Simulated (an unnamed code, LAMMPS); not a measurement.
# Settings and their price: liquid sulfolane at 280 K (120 atoms)

Density of this cell: 1.26 g/cm³. The cell holds 120 atoms: 16 O, 8 S, 32 C and 64 H. Its edges and angles: a = 10.821 Å, b = 10.821 Å, c = 10.821 Å, α = 90.0°, β = 90.0°, γ = 90.0°. 8 sulfolane placed at random, at 1.26 g/cm³; overlaps pushed apart, then 10 ps at 430 K with MMFF94 bonds, angles, torsions, charges and radii (Halgren, J. Comput. Chem. 17, 490 (1996)) in harmonic and 12-6 forms. Snapshot after 20 ps at 280 K and fixed volume.

Geometry: as built.

Reference run: Kohn-Sham DFT, PBE+D4, PAW (set soft_2), plane waves (unnamed code), cutoff 420 eV, Γ point, fermi-dirac smearing of 0.05 eV.

* r.m.s. force component: 0.8369 eV/Å
* pressure: 2.027 GPa
* gap (highest filled to lowest empty level): 5.586 eV
* SCF cycles: 10
* time: 15 s on 4 threads of Arm Neoverse V2, shared host

Q: Estimate how much each variant changes the results, and its time and memory.
- cutoff 300 eV
- support functions low
- functional PBE0+D4
- r2SCAN+rVV10 (500 eV)
- functional BLYP+D4
- spin polarised
- accuracy high
- functional r2SCAN+D4 (500 eV)

Each row is set against the plane-wave reference (Kohn-Sham DFT, PBE+D4, PAW (set soft_2), plane waves; r.m.s. force component 0.837 eV/Å). Energies are set beside the reference only for runs with its functional, potentials and electron count. The program adds a Pulay correction for the finite basis to its stress, so pressure follows the cutoff otherwise than in a code without one. Times are for 4 threads of Arm Neoverse V2, shared host. The reference's time includes ELF and grids, which some other runs skip.

```
                          run  Δ force, r.m.s. (meV/Å)  share of r.m.s. force (%)  Δ energy (meV/atom)  Δ pressure (GPa)  Δ gap (eV)  cycles     time  host memory (GiB)
                    reference                        -                          -                    -                 -           -      10     15 s                1.4
                cutoff 300 eV                     69.2                       8.27                  112             0.331     -0.0118      11     10 s               0.96
        support functions low                     5.53                      0.661                -3.72           -0.0268      9.0e-4      11     80 s                2.2
           functional PBE0+D4                      287                       34.3                    -             -3.02        2.17      17  2.7 min                3.0
        r2SCAN+rVV10 (500 eV)                      182                       21.7                    -             -1.94       0.375      11  1.9 min                4.1
           functional BLYP+D4                      147                       17.5                    -             0.306      0.0376      14     20 s                1.4
             spin polarised §                     0.02                     0.0024                    0           -1.0e-4      1.0e-4      12     16 s                1.6
                accuracy high                    0.015                     0.0018                    0                 0           0      13     16 s                1.6
functional r2SCAN+D4 (500 eV)                      200                       23.9                    -             -2.04       0.505      11     37 s                3.0
```

§ No starting moments were typed, so this run doesn't test for magnetism.

Among the changes of functional, dispersion, potentials or spin set against this reference that can be judged, functional PBE0+D4 moves the forces most, by 287 meV/Å r.m.s. (34 %). Left aside, for changing more than the model or being in doubt: spin polarised (0.02 meV/Å). Among numerical settings the force difference runs from 0.015 meV/Å (accuracy high) to 69 meV/Å (cutoff 300 eV). At 120 atoms the run with support functions low takes roughly 5.5 times the time of plane waves (whose run also made extra analyses, so the like-for-like ratio is larger), in 11 SCF cycles against 10. Differences between support functions and plane waves include what basis error the plane-wave run still has. The gap changes by +2.17 eV with PBE0 (besides, the parameters of the dispersion term change with the functional). 

[Logs are printed without paths, hosts, clocks, repeated set-up lines and the standing remarks that a program may print on its own settings, such as how far it seeks lower states.]

[Hosts, paths, dates, database ids (printed as entryN), source tags and the programs' standing remarks are cut or masked in the printed files.]

[The MMFF94 radii named for the starting cell were scaled by 0.96; in molecules described by MMFF94, hydrogen bound to N, O or S took a small fixed 12-6 site in their place.]
